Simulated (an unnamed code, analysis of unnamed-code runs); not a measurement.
# The self-interstitial Al_i (4-fold void) in Al2ZnS4 (Fd-3m) at charge +1, part 2 of 2

How does the lattice of Al2ZnS4 (Fd-3m) respond to Al_i (4-fold void) at charge +1, and which states lie at the filling edge? The model is a cell of 56 host atoms with 1 Al put in.

unnamed code; plane-wave PAW DFT, PBEsol; relaxation and single points of a defect supercell at fixed charge in a uniform background.

So far: Starting point; Geometry, PBEsol.

### 2. Geometry, PBEsol (continued)

Level of this step: plane-wave PAW DFT, PBEsol; relaxation of all atoms of a defect supercell at fixed charge in a uniform background; PAW set soft_1 (unnamed code).

Relaxation path (22 of 28):

```
step  energy less that of the first step (eV)  largest force component (eV/Å)
   1                                   0.0000                          3.0989
   2                                  -1.8163                          1.6389
   4                                  -2.6426                          0.1022
   5                                  -2.6583                          0.1095
   6                                  -2.6742                          0.1479
   7                                  -2.6816                          0.1536
   9                                  -2.6767                          0.1286
  10                                  -2.7019                          0.0282
  11                                  -2.6980                          0.0751
  13                                  -2.7036                          0.0214
  14                                  -2.7011                          0.0633
  15                                  -2.7040                          0.0094
  16                                  -2.7050                          0.0263
  18                                  -2.7163                          0.1217
  19                                  -2.7488                          0.1805
  20                                  -2.7746                          0.4108
  22                                  -3.0360                          0.2513
  23                                  -3.1273                          0.1775
  24                                  -3.1652                          0.2586
  25                                  -3.1821                          0.1641
  27                                  -3.1919                          0.0077
  28                                  -3.1919                          0.0077
```

Relaxation steps 9, 11, 14 were tried and not accepted.

The atoms that moved most (Å, from the sites as typed, ahead of the random displacement, the mean shift of all atoms taken out):

```
atom      dx      dy      dz  length
Zn17  -1.018   1.025   0.830   1.667
Al57  -0.534   0.159   0.042   0.558
Zn23   0.135  -0.127   0.114   0.218
 S44   0.082  -0.076   0.033   0.117
 S53   0.114   0.012  -0.021   0.116
 S33  -0.005  -0.107  -0.021   0.109
Al11   0.049  -0.040  -0.072   0.095
 Al2   0.046  -0.042  -0.072   0.095
```

The largest force component ends at 0.0077 eV/Å, within the tolerance of 0.01 eV/Å. The energy fell by 3.19 eV, counted from the randomly displaced start.

Neighbours of Al57 at the end:

```
atom  distance (Å)
 S25         2.273
 S33         2.366
 S53         2.366
 S47         2.686
 S30         2.686
Zn23         2.756
 S37         2.853
Zn17         2.989
```

### 3. Single point

The relaxed structure is kept and the sampling changed to a 2×2×2 shifted mesh. This run also reports how far each state near the gap is spread, and the spin density at the nuclei.

The sampling is now a 2×2×2 shifted mesh.

qp1_M2.point/input.yaml reads:

```yaml
crystal:
  checkpoint: "../qp1_M2.relax_smeared.run"
  host: checkpoint
total_charge: 1
basis:
  ecutwfc: 420
  xc_grid: 2
hamiltonian:
  xc: pbesol
  pseudopotentials: { kind: paw, paw: { folder: soft_1 }, xc_functional: pbe }
kpoints:
  mp_grid: { grid: [2, 2, 2], shift: [0.5, 0.5, 0.5] }
magnetization:
  spin_polarized: true
  initial_magnetization: 2
  spin_locking: { lock_magnetization: hard }
scf:
  occupations: { method: fermi_dirac, width: 0.01 }
  max_iter: 80
output:
  forces: true
  eigenvalues: true
  charged_corrections:
    epsilon: 6.54
    static_epsilon: 11.03
    defect_position: [0.413281, 0.125, 0.336719]
  eigenstates: { localisation: true }
  populations: true
  efg: {}
  band_densities: [{ bands: [v1, v1] }, { bands: [c1, c1] }]
  write_density: true
  write_potential: true
  volumetric_format: npy
checkpoint:
  read: "../qp1_M2.relax_smeared.run"
  write: "../qp1_M2.point.run"
  compress: false
  write_wavefunctions: false
  write_every: 100000
```

The run is started by

```console
$ dft run input.yaml --threads 4 --pin off --max-ram 7536MiB --backend cpu --events-out ev --progress --plain --runs-dir out
```

Numbers of over 12 decimals in the logs are rounded to 6 here.

The program printed:

```text
[...]
crystal.checkpoint: the structure is that of <dir>, a `relax` run, at its step 28: its result, under pbesol at a charge of 1 e; 57 atoms read, 0 with a starting moment; crystal.structure_sha256 for this input is
[...]
Crystal: 57 atoms, lattice volume = 992.076 Å³
Basis set: ecut = 420 eV, 19381 PW (Γ), exchange–correlation on 144×144×144 points (8 copies of the dense FFT grid, shifted against one another)
Bands: 227, of which v1, the nominal top of the filled ones, is band 169 counted from 1 (168 counted from 0)
Symmetry: 1 space group operations
[...]
k-points: 4 of 8 (time reversal used)
[...]
Starting moments: Σ|m| = 2 μB on 57 of 57 sites; this step starts from the density that it was given
[...]
SCF iter   9: F=-63545.864728 eV  HF=-63545.864728 eV  |F-HF|=1.84e-8  |Δ(HF+E_count)|=   5.41e-7  Δρ=8.53e-7 (↑8.53e-7 ↓7.83e-7)  dr2=2.87e-8  dr2_m=2.54e-10  M=2.000 μB ∫|m|=2.046 μB  ethr=2.96e-11  ⟨swp⟩=18.1  Hψ=18987  notcnv=0
SCF 1 converged in 9 iterations: F = -63545.864728 eV  dr2 = 2.87e-8
[...]
SCF converged after 9 iterations
Stability checked in part: among states of this total moment the steps that led to this state did not find it unstable. No probe was made; neither looks for a lower state of another moment (fixed_total_moment; see scf.lower_state_search)
Magnetization: 2.0000 μB (170.0000 up, 168.0000 down)
Absolute magnetization: 2.0492 μB (∫|ρ↑−ρ↓|, with the PAW one-centre terms)
[...]
Per-site moments (μB) at R_I (Å): [(0.00607851, 0.977736), (0.00525785, 0.979232), (0.00444895, 0.981569), [... 54 left out ...]
Free energy (F): -63545.864728 eV
[...]
Internal energy: -63545.864728 eV  (E = F + TS)
E sigma→0 (E₀):  -63545.864728 eV
Fermi energy:    8.432922 (↑ 8.880665, ↓ 7.310802) eV
[...]
--- Forces (eV/Å), atoms counted from 1 ---
  atom   1  Al    -0.04467623    -0.05955643    -0.09757739
  atom   2  Al    -0.01310190     0.02887173     0.08636203
  [... 8 atoms left out ...]
  atom  11  Al    -0.02965079     0.01288095     0.08443429
  [... 3 atoms left out ...]
  atom  15  Al    -0.05176075    -0.08559553    -0.00115668
  [... 7 atoms left out ...]
  atom  23  Zn    -0.09993352     0.09523130    -0.03393091
  [... 1 atom left out ...]
  atom  25  S     -0.04280040     0.04502611    -0.23989868
  [... 4 atoms left out ...]
  atom  30  S     -0.00656420    -0.19329390    -0.01506575
  [... 2 atoms left out ...]
  atom  33  S      0.08149578     0.19358841     0.00983162
  [... 3 atoms left out ...]
  atom  37  S      0.03195941    -0.02920174     0.16000425
  [... 9 atoms left out ...]
  atom  47  S      0.19541927     0.00865226    -0.01441944
  [... 5 atoms left out ...]
  atom  53  S     -0.19394588    -0.08011950     0.01000354
  [... 3 atoms left out ...]
  atom  57  Al    -0.03849507     0.03560799     0.05426689
  max |Σ_I F_I| component: 3.61e-6 eV/Å
--- PAW observables at the nuclei: V_zz in 10²¹ V/m², potentials from the cell's mean, atoms counted from 1 ---
  [... 20 lines on atoms farther from the defect left out ...]
  atom  11  Al V_zz =    +0.477452   η = 0.5165   by run symmetry: allowed
            electrostatic potential = -1227.876997 V   contact ρ = 10084.266033 e/Å³   contact ρ_s (e/Å³): all electrons +0.277856, valence +0.281317
  [... 6 lines on atoms farther from the defect left out ...]
  atom  15  Al V_zz =    +0.531301   η = 0.9364   by run symmetry: allowed
[...]
atom  23  Zn V_zz =    -4.649676   η = 0.1364   by run symmetry: allowed
[...]
atom  25  S  V_zz =    +4.721727   η = 0.5755   by run symmetry: allowed
[...]
atom  30  S  V_zz =    +4.717411   η = 0.5672   by run symmetry: allowed
[...]
atom  33  S  V_zz =    -4.604784   η = 0.6818   by run symmetry: allowed
[...]
atom  37  S  V_zz =    +4.343106   η = 0.3660   by run symmetry: allowed
[...]
atom  47  S  V_zz =    +4.716756   η = 0.5683   by run symmetry: allowed
[...]
atom  53  S  V_zz =    -4.606774   η = 0.6832   by run symmetry: allowed
[...]
atom  57  Al V_zz =    -1.010892   η = 0.3315   by run symmetry: allowed
[...]
--- Charged-cell corrections in eV (Makov–Payne, q = +1.000 e, ε = 6.540 of the electrons, 11.030 with the ions) ---
[...]
E_corr1          = +0.313185  (monopole, q²α_M/2εL)
  F Makov-Payne    = n/a  (the rows are of the electrons' constant alone; dft place-levels tells what screens the charge)
[...]
--- Band table (eV; the first three rows and the last of 8) ---
[...]
[... further k-points left out ...]
--- Löwdin populations: 57 sites ---
  site symbol       q [e]    m [muB]
     0     Al      2.5579     0.0176
     1     Al      2.5440     0.0153
  [... 8 atoms left out ...]
    10     Al      2.5440     0.0154
  [... 3 atoms left out ...]
    14     Al      2.5727     0.0890
  [... 7 atoms left out ...]
    22     Zn     10.6711     0.0172
  [... 1 atom left out ...]
    24      S      6.2302     0.0145
  [... 4 atoms left out ...]
    29      S      6.3819     0.0235
  [... 2 atoms left out ...]
    32      S      6.3295     0.0208
  [... 3 atoms left out ...]
    36      S      6.3895     0.0092
  [... 9 atoms left out ...]
    46      S      6.3818     0.0235
  [... 5 atoms left out ...]
    52      S      6.3296     0.0208
  [... 3 atoms left out ...]
    56     Al      2.7553     0.3892
  spilling = 0.010404 (of n_electrons = 338.000000)
--- Band densities, each state counted as filled ---
  window                                       electrons  max residual (eV)  cut levels
  bands: [v1, v1]                    1.000000 + 1.000000             1.0e-4           0
  bands: [c1, c1]                    1.000000 + 1.000000             1.0e-4           0
```

It took 3.2 min on 4 threads of Arm Neoverse V1, shared host; peak memory 4.5 GiB; 12 min of CPU time.

Under PBEsol at a 2×2×2 shifted mesh the largest force component on this structure is 0.24 eV/Å, so it isn't at rest in these settings.

States next to the filling edge at the first k-point, on the run's own zero (eigenstates.tsv). The participation number counts the atoms that a state is spread over, of 57; bands count from 0.

```
spin  band  energy (eV)  occupation  participation  largest share on  share
down   162        5.869        1.00           32.6               S37   0.06
down   163        6.117        1.00           35.2               S48   0.05
down   164        6.155        1.00           37.8               S39   0.05
down   165        6.176        1.00           32.3               S32   0.06
down   166        6.263        1.00           42.1               S28   0.04
down   167        6.325        1.00           32.4               S49   0.09
down   168        8.422        0.00           21.5              Al57   0.15
down   169        8.797        0.00           26.3              Zn17   0.14
down   170        9.219        0.00           46.0              Zn23   0.04
down   171        9.541        0.00           34.1              Al57   0.09
down   172        9.674        0.00           39.5              Zn17   0.07
  up   164        6.136        1.00           37.9               S39   0.05
  up   165        6.159        1.00           32.0               S32   0.06
  up   166        6.243        1.00           42.0               S28   0.04
  up   167        6.303        1.00           33.0               S49   0.08
  up   168        8.158        1.00           18.0              Al57   0.18
  up   169        8.576        1.00           19.8              Zn17   0.17
  up   170        9.181        0.00           44.4               Al9   0.04
  up   171        9.416        0.00           33.4              Al57   0.09
  up   172        9.570        0.00           40.6              Zn17   0.07
  up   173        9.909        0.00           40.9               Al7   0.05
  up   174        9.965        0.00           40.2               Al5   0.07
```

Under PBEsol at the first k-point of a 2×2×2 shifted mesh, the highest filled state is spin up, spread over 20 of 57 atoms, and the lowest empty one, 0.15 eV below it, is spin down, spread over 22 of 57 atoms.

Valence electrons by atom (Löwdin), nearest atoms first, with the excess over far atoms of the same element, which can also hold differences between inequivalent host sites (the log counts sites from 0):

```
atom  distance from the centre (Å)  electrons  excess
Al57                          0.56      2.755   0.194
 S47                          2.16      6.382  -0.041
 S25                          2.21      6.230  -0.193
Zn23                          2.44     10.671  -0.019
 S33                          2.53      6.330  -0.093
 S30                          2.57      6.382  -0.041
 S53                          2.89      6.330  -0.093
 S37                          2.93      6.389  -0.033
```

The largest moments in the atoms' spheres: Al57 0.14, Zn17 0.10, Al15 0.04, Al14 0.04, Al7 0.04, Al6 0.04 μB.

Contact couplings A = (2/3) μ0 ge μB gN μN ρs / (2S h), for each element's most abundant magnetic isotope:

```
atom  isotope  distance from the centre (Å)  contact spin density (e/Å³)  A (MHz)
Al57     27Al                          0.56                         8.00    690.9
Zn17     67Zn                          3.49                         18.1    375.8
Al15     27Al                          3.36                         1.73    149.0
Al14     27Al                          3.88                         1.72    148.9
 Al7     27Al                          4.58                         1.38    119.6
 Al6     27Al                          4.96                         1.38    119.5
Al13     27Al                          5.99                         1.26    108.8
 Al5     27Al                          4.68                         1.06     91.6
Al16     27Al                          5.66                        0.394     34.0
 Al1     27Al                          3.85                        0.338     29.2
```

Spin density in the ab plane at fractional z = 0.337, through the centre, with atoms of Al and Zn and S within 0.45 Å of it.

Values in units of 1e-2 e/Å³, 13 rows by 16 columns, each cell a mean:
```
0.2 1.1 1.4 0.7 0.1 0.0 0.0 0.3 0.2 0.2 0.2 0.1 0.1 0.2 0.2 0.1
0.2 0.4 0.5 0.5 0.1 0.2 0.5 0.7 0.3 0.2 0.1 0.2 0.2 0.2 0.5 0.2
0.2 0.9 1.4 0.9 0.3 0.9 0.8 0.2 0.1 0.1 0.2 0.2 0.1 0.1 0.3 0.1
0.1 0.4 1.1 0.6 0.6 1.6 1.6 0.6 0.1 0.2 0.1 0.1 0.1 0.1 0.1 0.1
0.4 0.6 0.2 0.1 0.2 0.5 0.5 0.3 0.1 0.4 0.2 0.1 0.1 0.1 0.1 0.2
0.3 0.3 0.0 0.1 0.2 0.9 1.0 0.5 0.1 0.3 0.4 0.2 0.1 0.1 0.1 0.2
0.6 1.4 1.7 0.9 0.2 0.9 1.3 0.4 0.2 0.2 0.1 0.2 0.1 0.2 0.4 0.2
1.9 4.0 2.6 2.1 0.5 0.5 0.5 0.2 1.1 0.8 0.4 1.0 0.6 0.2 0.8 0.1
2.0 2.6 0.4 0.7 0.7 1.3 1.2 0.6 1.3 1.0 0.6 1.5 1.2 0.3 0.2 0.0
0.5 1.3 1.2 0.7 0.1 0.5 0.7 0.3 0.2 0.3 0.3 0.5 0.5 0.1 0.1 0.1
0.6 0.2 1.0 0.4 0.7 1.2 2.2 2.6 0.3 0.2 0.1 0.8 1.4 0.7 0.4 0.9
1.2 0.4 1.4 0.4 1.3 2.3 4.0 4.3 0.4 0.4 0.3 0.9 1.7 0.7 0.4 1.4
0.2 0.3 0.9 0.2 0.7 2.6 3.4 1.8 0.3 0.5 0.5 0.2 0.4 0.3 0.2 0.4
```
Columns run along a (10.0 Å), rows up along b (10.0 Å). Atoms in or near the plane, at fractional coordinates: Al at (0.38, 0.63), Al at (0.87, 0.12), Al at (0.12, 0.87), Al at (0.63, 0.38), Zn at (0.15, 0.35), S at (0.37, 0.87), S at (0.87, 0.36), S at (0.14, 0.63), S at (0.63, 0.13), Al at (0.36, 0.14).

Electrostatic potential energy in the ab plane at fractional z = 0.337, through the centre, with atoms of Al and Zn and S within 0.45 Å of it. With pseudopotentials it is smooth inside the atoms' cores, unlike the true potential.

Ten even steps from '_' (-36 eV) to '@' (12 eV), each cell a mean:
```
@@@@%%##%%%%@@@@@@%%##%%@@@@@@@@@@@@@@@@@@@@@@%%####%%@@
%%##**++++**%%@@##--..--**@@@@@@@@@@@@@@@@@@%%**::::++%%
%%****####++##%%++______--%%@@@@@@@@@@@@@@@@%%--____::##
%%****##**++##%%**..____==%%@@@@@@@@@@@@@@@@%%++::..==%%
@@%%**++**##%%@@%%++==++##@@@@@@@@@@@@@@%%%%%%%%####%%@@
@@@@%%%%%%%%@@@@@@%%%%%%@@@@@@@@@@@@@@%%##**##%%@@@@@@@@
@@@@%%##**%%@@@@%%######%%@@@@@@@@%%%%%%##**##@@@@@@@@@@
@@%%++....==##%%##++******%%@@%%**==++##%%%%@@@@@@@@@@@@
@@##::____..**%%**++%%##++##%%**::__..**%%@@@@@@@@@@@@@@
@@%%==____::##%%##++****++##%%**::__..**%%@@@@@@@@@@@@@@
@@@@##++++##%%@@%%##****##%%@@%%**==++%%@@@@@@@@@@@@@@@@
@@@@@@@@@@@@@@@@@@%%%%%%@@@@@@@@%%%%%%@@@@@@@@@@@@@@@@@@
@@@@@@%%%%@@@@@@@@%%%%%%%%@@@@@@%%####%%@@@@@@@@%%%%@@@@
@@@@##==--++%%@@%%**----**%%@@##**++++**%%%%%%++--==##@@
@@%%--______==%%##--____--##%%##++##%%++##%%**______==%%
@@%%::______--%%%%==....==%%%%##++****++##%%**______--%%
@@%%++..__..++%%%%##++++##@@@@%%##****##%%@@%%==::==##@@
@@@@%%##**##%%@@%%%%%%%%%%@@@@@@%%%%%%%%@@@@@@%%##%%@@@@
@@@@%%%%%%%%@@%%##******##@@@@@@%%**##%%@@@@%%%%####%%@@
@@%%**====##%%##++##%%****%%@@##--....++%%%%##++++++**%%
%%##--____==####++%%@@##++%%%%**..____::##%%****%%**++##
%%##--____==%%%%****##****%%@@##::____==%%%%****##**++%%
@@%%##++++##@@%%%%****##%%@@@@@@##++**%%@@@@%%**++**##%%
@@@@@@%%%%@@@@@@@@%%%%%%@@@@@@@@@@@@@@@@@@@@@@%%%%%%%%@@
```
Columns run along a (10.0 Å; values clipped at the 3rd and 97th percentile), rows up along b (10.0 Å). Atoms in or near the plane, at fractional coordinates: Al at (0.38, 0.63), Al at (0.87, 0.12), Al at (0.12, 0.87), Al at (0.63, 0.38), Zn at (0.15, 0.35), S at (0.37, 0.87), S at (0.87, 0.36), S at (0.14, 0.63), S at (0.63, 0.13), Al at (0.36, 0.14).

Valence density in the ab plane at fractional z = 0.337, through the centre, with atoms of Al and Zn and S within 0.45 Å of it. It is the smooth field of the valence electrons, not physical close to the nuclei.

Ten steps, logarithmic in the rise over the least value, from '0' (0 e/Å³) to '9' (31 e/Å³), each cell a mean:
```
0001100011211000000000012211
1000000122332100000000123321
1100001123232100000000133332
1000001123232100000001123322
0000000112222100000011122211
0011110011111000000111111100
0112211001110000111111100000
0123322100000011222211000000
0232232110000112333210000000
0123332110000112333210000000
0122221000000011222110000000
0011110000110001111100000000
0001100001111000111000011110
0012321112332110000001122221
1136862123333210000011232321
1138973122332210000011232321
0124642112222100000001123321
0011211011111000111100112210
0011111001110001222110011100
0122221100000012233211000000
1233322100000112322321100000
1233322100000012333221000000
0122221000000001222110000000
0011110001110000011000011110
```
Columns run along a (10.0 Å), rows up along b (10.0 Å). Atoms in or near the plane, at fractional coordinates: Al at (0.38, 0.63), Al at (0.87, 0.12), Al at (0.12, 0.87), Al at (0.63, 0.38), Zn at (0.15, 0.35), S at (0.37, 0.87), S at (0.87, 0.36), S at (0.14, 0.63), S at (0.63, 0.13), Al at (0.36, 0.14).

From the caveats of place-levels on the PBEsol run of this state at a 2×2×2 shifted mesh, each cut to its opening words:

- charge +1 (2 μB): it parts from the run at its places by a charge that spreads by about 2.3 Å along one vector (1.7 Å or more is wide), by the spins about the atoms, where the [...]
- charge +1 (2 μB): the host's ions (past the first shell or, of a walk that freed a part, those that it held) aren't shown at rest: they stand up to 0.095 Å off their sites, 1.61 [...]
- charge +1 (2 μB): its displacements don't fall off away from the defect: farther atoms stand 0.036 Å off the host's places
- charge +1 (2 μB): its moments are held at its close (magnetization.spin_locking), by a field of 0.144 eV a Bohr magneton, and its energy and levels are of the state that this [...]

### 4. What came out

* charge: +1
* total moment: 2.00 μB, locked in the input
* energy over the lowest state of this charge, uncorrected: 0.24 eV
* energy gained in the first finished relaxation of this state as set up: 3.19 eV, from the start as set up
* largest displacement from the places given at the start: 1.67 Å
* neighbours of Al57: S 2.27, S 2.37, S 2.37, S 2.69, S 2.69, Zn 2.76 Å
* correction by place-levels, image charge and alignment (PBEsol): 0.33 eV
* highest filled state at the first k-point: spin up, spread over 20 of 57 atoms
* lowest empty state at the first k-point: 0.15 eV below it, spin down, spread over 22 of 57 atoms

In words: At charge +1 the cell relaxes by 3.19 eV from its start (a figure that depends in part on that start) in its first finished relaxation; after the last one (PBEsol) atoms stand up to 1.67 Å from the places given at the start; at the first k-point the highest filled state is spread over 20 of 57 atoms and the lowest empty one lies 0.15 eV below it. place-levels (PBEsol) holds charge +1 at 0 μB (lowest) and 2 μB (0.20 eV over the lowest), and puts (+2/+1) at 1.44 eV above the valence top, with a gap of 2.37 eV. Another run of this charge, with another spin or start, lies 0.24 eV lower under PBEsol at a 2×2×2 shifted mesh, so this is not the ground state. The energy fell by 3.192 eV from the randomly displaced start; against the sites as typed, Zn17 ends farthest off, by 1.67 Å, once the mean shift is taken out. What this leaves open: PBEsol makes the gap too small and tends to spread out bound carriers; force components of up to 0.24 eV/Å remain in a run at the final settings.

[Logs are printed without paths, hosts, clocks, repeated set-up lines and the standing remarks that a program may print on its own settings, such as how far it seeks lower states.]

[Hosts, paths, dates, database ids (printed as entryN), source tags and the programs' standing remarks are cut or masked in the printed files.]

[A defect's name tells the site on which it was built; relaxed atoms can leave that site.]

[For some hosts the program warned that the k-mesh of the response run may be too coarse for force constants and the static dielectric constant; such warnings are not shown here.]
